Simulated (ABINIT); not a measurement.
# Beyond one shot: AlP (P6_3mc), part 4 of 4

Wanted: G0W0 and self-consistent gaps of AlP (P6_3mc), with the cost of the cycles.

ABINIT 10.8.3; LDA and many-body steps on it, plane waves. Known limits of the many-body steps: not at the basis limit; coarse k mesh.

So far. Step 20 (Self-consistent COHSEX, cycle 6): Against the cycle before, the gap moves by −0.030 eV.

## (22) Screening, 3×3×2 mesh, 55 bands, screening to 87.1 eV

This step: RPA screening on LDA from quasiparticle energies and orbitals, plane waves, norm-conserving pseudopotentials.

File run.abi:

```
acell 3*1.0 Angstrom
rprim 
  3.863482788917 0.000000000021 0.000000000000
  -1.931741394477 3.345874242275 0.000000000000
  0.000000000000 0.000000000000 6.341443150000
ntypat 2
znucl 13 15
natom 4
typat 1 1 2 2
xred 
  0.333333333333 0.666666666667 0.000069000000
  0.666666666667 0.333333333333 0.500069000000
  0.333333333333 0.666666666667 0.374931000000
  0.666666666667 0.333333333333 0.874931000000
pp_dirpath "pseudos"
pseudos "Al.upf, P.upf"
ecut 18
ngkpt 3 3 2
nshiftk 1
shiftk 0 0 0
kptopt 1
chksymbreak 0
istwfk *1
occopt 1
irdwfk 1
optdriver 3
nband 55
ecuteps 3.2
inclvkb 2
awtr 1
symchi 1
gwcalctyp 27
nfreqre 1
nfreqim 0
irdqps 1
nqptdm 5
qptdm 
  0.3333333333 0.0000000000 0.0000000000
  0.3333333333 0.3333333333 0.0000000000
  0.0000000000 0.0000000000 0.5000000000
  0.3333333333 0.0000000000 0.5000000000
  0.3333333333 0.3333333333 0.5000000000
indata_prefix "in"
outdata_prefix "out"
tmpdata_prefix "tmp"
```

File mrgscr.stdin:

```
2
merged
q0_SCR
out_SCR
1
```

Launch:

```sh
$ OMP_NUM_THREADS=1 mpirun -n 4 abinit run.abi > log; mrgscr < mrgscr.stdin
```

The log of the run:

```text
.Version 10.8.3 of ABINIT. v10.8.2 released Aug 2026.

 Symmetries : space group P6_3 m c (#186); Bravais hP (primitive hexag.)
[... echo of the input left out ...]
== DATASET  1 ==================================================================
-   mpi_nproc: 4, omp_nthreads: 1 (-1 if OMP is not activated)

--- !DatasetInfo
iteration_state: {dtset: 1, }
dimensions: {natom: 4, nkpt: 6, mband: 55, nsppol: 1, nspinor: 1, nspden: 1, mpw: 2040, }
cutoff_energies: {ecut:  18.0, pawecutdg:  -1.0, }
[...]
q-point number  1        q = ( 0.333333, 0.000000, 0.000000) [r.l.u.]
--------------------------------------------------------------------------------
[... chi0 elements left out ...]
  Average fulfillment of the sum rule on Im[epsilon] for q-point    2 :     87.28  [%]

--------------------------------------------------------------------------------
  q-point number  2        q = ( 0.333333, 0.333333, 0.000000) [r.l.u.]
--------------------------------------------------------------------------------
[... chi0 elements left out ...]
  Average fulfillment of the sum rule on Im[epsilon] for q-point    3 :     82.96  [%]

 [... 3 further q-points ...]
```

The job ended after 3.9 s (4 MPI ranks of Intel Xeon Platinum 8259CL at 2.50GHz (Skylake/Cascade Lake), shared host; peak memory 0.38 GiB; 15 s of CPU time).

This step gave:

```
plasma frequency                    : 16.41 eV
plane waves in the screening matrix : 135
```

This screening reads the quasiparticle levels of the cycle before.

## (23) Self-consistent COHSEX, cycle 7

This step: self-consistent COHSEX on LDA, plane waves, norm-conserving pseudopotentials.

run.abi, as its differences from that of step 22:

```diff
@@ -25,14 +25,10 @@
 irdwfk 1
-optdriver 3
+optdriver 4
 nband 55
-ecuteps 3.2
-inclvkb 2
-awtr 1
-symchi 1
 gwcalctyp 27
-nfreqre 1
-nfreqim 0
-irdqps 1
-nqptdm 5
-qptdm 
+ecutsigx 18
+symsigma 0
+nkptgw 6
+kptgw 
+  0.0000000000 0.0000000000 0.0000000000
   0.3333333333 0.0000000000 0.0000000000
@@ -42,2 +38,13 @@
   0.3333333333 0.3333333333 0.5000000000
+bdgw 
+  1 22
+  1 22
+  1 22
+  1 22
+  1 22
+  1 22
+ecuteps 3.2
+irdscr 1
+irdqps 1
+rhoqpmix 0.3
 indata_prefix "in"
```

Launch:

```sh
$ OMP_NUM_THREADS=1 mpirun -n 4 abinit run.abi > log
```

The log of the run:

```text
.Version 10.8.3 of ABINIT. v10.8.2 released Aug 2026.

 Symmetries : space group P6_3 m c (#186); Bravais hP (primitive hexag.)
[... echo of the input left out ...]
== DATASET  1 ==================================================================
-   mpi_nproc: 4, omp_nthreads: 1 (-1 if OMP is not activated)

--- !DatasetInfo
iteration_state: {dtset: 1, }
dimensions: {natom: 4, nkpt: 6, mband: 55, nsppol: 1, nspinor: 1, nspden: 1, mpw: 2040, }
cutoff_energies: {ecut:  18.0, pawecutdg:  -1.0, }
[...]
.  kptgw no:  4; Maximum DeltaE = (  -0.008   0.000) for band index: 21
.  kptgw no:  5; Maximum DeltaE = (   0.008  -0.000) for band index:  2
.  kptgw no:  6; Maximum DeltaE = (   0.008   0.000) for band index:  2

== END DATASET(S) ==============================================================
================================================================================

 -outvars: echo values of variables after computation  --------
           etotal      0.0000000000E+00
            nband          55
             nkpt           6
          spgroup         186
 [... the other variables as echoed above ...]

 Calculation completed.
```

Elapsed: 15 s, on 4 MPI ranks; peak memory 0.69 GiB; 58 s of CPU time.

This step gave:

* quasiparticle gap on the mesh: 3.731 eV
* gap of the density functional on the mesh: 2.102 eV
* k of the valence top: 0, 0, 0
* k of the conduction bottom: 0.3333, 0.3333, 0
* least direct quasiparticle gap on the computed points: 3.961 eV

Against the cycle before, the gap moves by −0.015 eV.

## (24) Screening, 3×3×2 mesh, 55 bands, screening to 87.1 eV

This step: RPA screening on LDA, plane waves, norm-conserving pseudopotentials.

File run.abi:

```
acell 3*1.0 Angstrom
rprim 
  3.863482788917 0.000000000021 0.000000000000
  -1.931741394477 3.345874242275 0.000000000000
  0.000000000000 0.000000000000 6.341443150000
ntypat 2
znucl 13 15
natom 4
typat 1 1 2 2
xred 
  0.333333333333 0.666666666667 0.000069000000
  0.666666666667 0.333333333333 0.500069000000
  0.333333333333 0.666666666667 0.374931000000
  0.666666666667 0.333333333333 0.874931000000
pp_dirpath "pseudos"
pseudos "Al.upf, P.upf"
ecut 18
ngkpt 3 3 2
nshiftk 1
shiftk 0 0 0
kptopt 1
chksymbreak 0
istwfk *1
occopt 1
irdwfk 1
optdriver 3
nband 55
ecuteps 3.2
inclvkb 2
awtr 1
symchi 1
gwcalctyp 27
nfreqre 1
nfreqim 0
mbpt_sciss 1.768 eV
nqptdm 1
qptdm 
  0 0 0
indata_prefix "in"
outdata_prefix "out"
tmpdata_prefix "tmp"
```

The log of the run:

```text
.Version 10.8.3 of ABINIT. v10.8.2 released Aug 2026.

 Symmetries : space group P6_3 m c (#186); Bravais hP (primitive hexag.)
[... echo of the input left out ...]
== DATASET  1 ==================================================================
-   mpi_nproc: 4, omp_nthreads: 1 (-1 if OMP is not activated)

--- !DatasetInfo
iteration_state: {dtset: 1, }
dimensions: {natom: 4, nkpt: 6, mband: 55, nsppol: 1, nspinor: 1, nspden: 1, mpw: 2040, }
cutoff_energies: {ecut:  18.0, pawecutdg:  -1.0, }
[...]
[... chi0 elements left out ...]
 For q-point:  0.000010 0.000020 0.000030
  dielectric constant =   8.8680
  dielectric constant without local fields =   9.9026

  Average fulfillment of the sum rule on Im[epsilon] for q-point    1 :     75.73  [%]
[... wings left out ...]
== END DATASET(S) ==============================================================
================================================================================

 -outvars: echo values of variables after computation  --------
           etotal      0.0000000000E+00
            nband          55
             nkpt           6
          spgroup         186
 [... the other variables as echoed above ...]

 Calculation completed.
```

The job ended after 3.6 s (4 MPI ranks; peak memory 0.38 GiB; 14 s of CPU time).

Numbers from this step:

```
ε∞ with local fields, on this mesh, along the program's q direction : 8.868
the same without local fields                                       : 9.903
plasma frequency                                                    : 16.41 eV
plane waves in the screening matrix                                 : 135
```

This screening uses the functional's bands under a rigid shift, the mean opening of the cycle before.

## (25) Screening, 3×3×2 mesh, 55 bands, screening to 87.1 eV

This step: RPA screening on LDA from quasiparticle energies and orbitals, plane waves, norm-conserving pseudopotentials.

run.abi, as its differences from that of step 24:

```diff
@@ -34,6 +34,10 @@
 nfreqim 0
-mbpt_sciss 1.768 eV
-nqptdm 1
+irdqps 1
+nqptdm 5
 qptdm 
-  0 0 0
+  0.3333333333 0.0000000000 0.0000000000
+  0.3333333333 0.3333333333 0.0000000000
+  0.0000000000 0.0000000000 0.5000000000
+  0.3333333333 0.0000000000 0.5000000000
+  0.3333333333 0.3333333333 0.5000000000
 indata_prefix "in"
```

mrgscr.stdin is that of step 22.

Launch:

```sh
$ OMP_NUM_THREADS=1 mpirun -n 4 abinit run.abi > log; mrgscr < mrgscr.stdin
```

The log of the run:

```text
.Version 10.8.3 of ABINIT. v10.8.2 released Aug 2026.

 Symmetries : space group P6_3 m c (#186); Bravais hP (primitive hexag.)
[... echo of the input left out ...]
== DATASET  1 ==================================================================
-   mpi_nproc: 4, omp_nthreads: 1 (-1 if OMP is not activated)

--- !DatasetInfo
iteration_state: {dtset: 1, }
dimensions: {natom: 4, nkpt: 6, mband: 55, nsppol: 1, nspinor: 1, nspden: 1, mpw: 2040, }
cutoff_energies: {ecut:  18.0, pawecutdg:  -1.0, }
[...]
q-point number  1        q = ( 0.333333, 0.000000, 0.000000) [r.l.u.]
--------------------------------------------------------------------------------
[... chi0 elements left out ...]
  Average fulfillment of the sum rule on Im[epsilon] for q-point    2 :     87.24  [%]

--------------------------------------------------------------------------------
  q-point number  2        q = ( 0.333333, 0.333333, 0.000000) [r.l.u.]
--------------------------------------------------------------------------------
[... chi0 elements left out ...]
  Average fulfillment of the sum rule on Im[epsilon] for q-point    3 :     82.93  [%]

 [... 3 further q-points ...]
```

Wall time 3.7 s (4 MPI ranks); peak memory 0.38 GiB.

This step gave:

- plasma frequency: 16.41 eV
- plane waves in the screening matrix: 135

This screening reads the quasiparticle levels of the cycle before.

## (26) Self-consistent COHSEX, cycle 8

This step: self-consistent COHSEX on LDA, plane waves, norm-conserving pseudopotentials.

run.abi, as its differences from that of step 25:

```diff
@@ -25,14 +25,10 @@
 irdwfk 1
-optdriver 3
+optdriver 4
 nband 55
-ecuteps 3.2
-inclvkb 2
-awtr 1
-symchi 1
 gwcalctyp 27
-nfreqre 1
-nfreqim 0
-irdqps 1
-nqptdm 5
-qptdm 
+ecutsigx 18
+symsigma 0
+nkptgw 6
+kptgw 
+  0.0000000000 0.0000000000 0.0000000000
   0.3333333333 0.0000000000 0.0000000000
@@ -42,2 +38,13 @@
   0.3333333333 0.3333333333 0.5000000000
+bdgw 
+  1 22
+  1 22
+  1 22
+  1 22
+  1 22
+  1 22
+ecuteps 3.2
+irdscr 1
+irdqps 1
+rhoqpmix 0.3
 indata_prefix "in"
```

Launch:

```sh
$ OMP_NUM_THREADS=1 mpirun -n 4 abinit run.abi > log
```

The log of the run:

```text
.Version 10.8.3 of ABINIT. v10.8.2 released Aug 2026.

 Symmetries : space group P6_3 m c (#186); Bravais hP (primitive hexag.)
[... echo of the input left out ...]
== DATASET  1 ==================================================================
-   mpi_nproc: 4, omp_nthreads: 1 (-1 if OMP is not activated)

--- !DatasetInfo
iteration_state: {dtset: 1, }
dimensions: {natom: 4, nkpt: 6, mband: 55, nsppol: 1, nspinor: 1, nspden: 1, mpw: 2040, }
cutoff_energies: {ecut:  18.0, pawecutdg:  -1.0, }
[...]
.  kptgw no:  4; Maximum DeltaE = (  -0.004   0.000) for band index: 21
.  kptgw no:  5; Maximum DeltaE = (  -0.003  -0.000) for band index: 18
.  kptgw no:  6; Maximum DeltaE = (  -0.004  -0.000) for band index: 12

== END DATASET(S) ==============================================================
================================================================================

 -outvars: echo values of variables after computation  --------
           etotal      0.0000000000E+00
            nband          55
             nkpt           6
          spgroup         186
 [... the other variables as echoed above ...]

 Calculation completed.
```

It took 15 s on 4 MPI ranks; peak memory 0.69 GiB; 61 s of CPU time.

This step gave:

```yaml
quasiparticle_gap_on_the_mesh: 3.723 eV
gap_of_the_density_functional_on_the_mesh: 2.102 eV
k_of_the_valence_top: 0, 0, 0
k_of_the_conduction_bottom: 0.3333, 0.3333, 0
least_direct_quasiparticle_gap_on_the_computed_points: 3.956 eV
```

Against the cycle before, the gap moves by −0.008 eV.

## (27) The runs together

Times are wall times on 4 MPI ranks of Intel Xeon Platinum 8259CL at 2.50GHz (Skylake/Cascade Lake), shared host, good to a factor of about two. A run's time includes the screening step that it read.

```tsv
run	mesh	bands	screening cutoff (eV)	DFT gap (eV)	gap on the mesh (eV)	direct (eV)	ε∞ used	time
G0W0	3×3×2	55	87.1	2.102	2.849	3.154	11.86	9.5 s
self-consistent COHSEX, cycle 1	3×3×2	55	87.1	2.102	3.499	3.661	11.86	21 s
self-consistent COHSEX, cycle 2	3×3×2	55	87.1	2.102	3.828	3.990	9.26	24 s
self-consistent COHSEX, cycle 3	3×3×2	55	87.1	2.102	3.862	4.041	8.83	24 s
self-consistent COHSEX, cycle 4	3×3×2	55	87.1	2.102	3.820	4.020	8.77	24 s
self-consistent COHSEX, cycle 5	3×3×2	55	87.1	2.102	3.776	3.991	8.79	23 s
self-consistent COHSEX, cycle 6	3×3×2	55	87.1	2.102	3.746	3.971	8.83	22 s
self-consistent COHSEX, cycle 7	3×3×2	55	87.1	2.102	3.731	3.961	8.85	22 s
self-consistent COHSEX, cycle 8	3×3×2	55	87.1	2.102	3.723	3.956	8.87	23 s
```

## (28) Outcome

* G0W0: 2.849 eV
* self-consistent COHSEX, cycle 1: 3.499 eV
* self-consistent COHSEX, cycle 2: 3.828 eV
* self-consistent COHSEX, cycle 3: 3.862 eV
* self-consistent COHSEX, cycle 4: 3.820 eV
* self-consistent COHSEX, cycle 5: 3.776 eV
* self-consistent COHSEX, cycle 6: 3.746 eV
* self-consistent COHSEX, cycle 7: 3.731 eV
* self-consistent COHSEX, cycle 8: 3.723 eV
* known limits: not at the basis limit; coarse k mesh

Only the bands that the input lists are updated; the others, empty or deep, keep the functional's energies or take a rigid shift. Self-consistent COHSEX ends at 3.72 eV, +0.87 eV from G0W0, after 8 cycles that took 3 min beside the first screening; the last moved the gap by 0.008 eV. Bands and cutoff are finite, so the gap is not at the basis limit. The miss can reach some tenths of an eV and take either sign; the mesh is an error of its own. A denser mesh or path gives a starting gap of 1.81 eV: the GW mesh misses a band edge, so its gaps are not the fundamental one. The 3×3×2 mesh is coarse for this cell, which bears on the long-range parts of exchange and screening. In the updated screening the q = 0 part is built from Kohn-Sham bands under a rigid shift, the other q from the quasiparticle levels.

[Paths, hosts, dates, memory and timing lines, banners, echoed tables and standing remarks are left out of the program output.]

[Logs are printed without paths, hosts, clocks, repeated set-up lines and the standing remarks that a program may print on its own settings, such as how far it seeks lower states.]

[Runs of the session that timed out or met a known fault of the program may be left out.]

[Hosts, paths, dates, database ids (printed as entryN), source tags and the programs' standing remarks are cut or masked in the printed files.]

[G0W0 gaps are taken among the corrected bands and points alone; a level outside them can change the order at an edge.]

[Where the unnamed code stands beside ABINIT at settings called matched, ABINIT's density can come from a denser mesh and the files from another edition; pairs whose starting gaps differed by over 0.03 eV were left out, so agreement reads better than it is.]
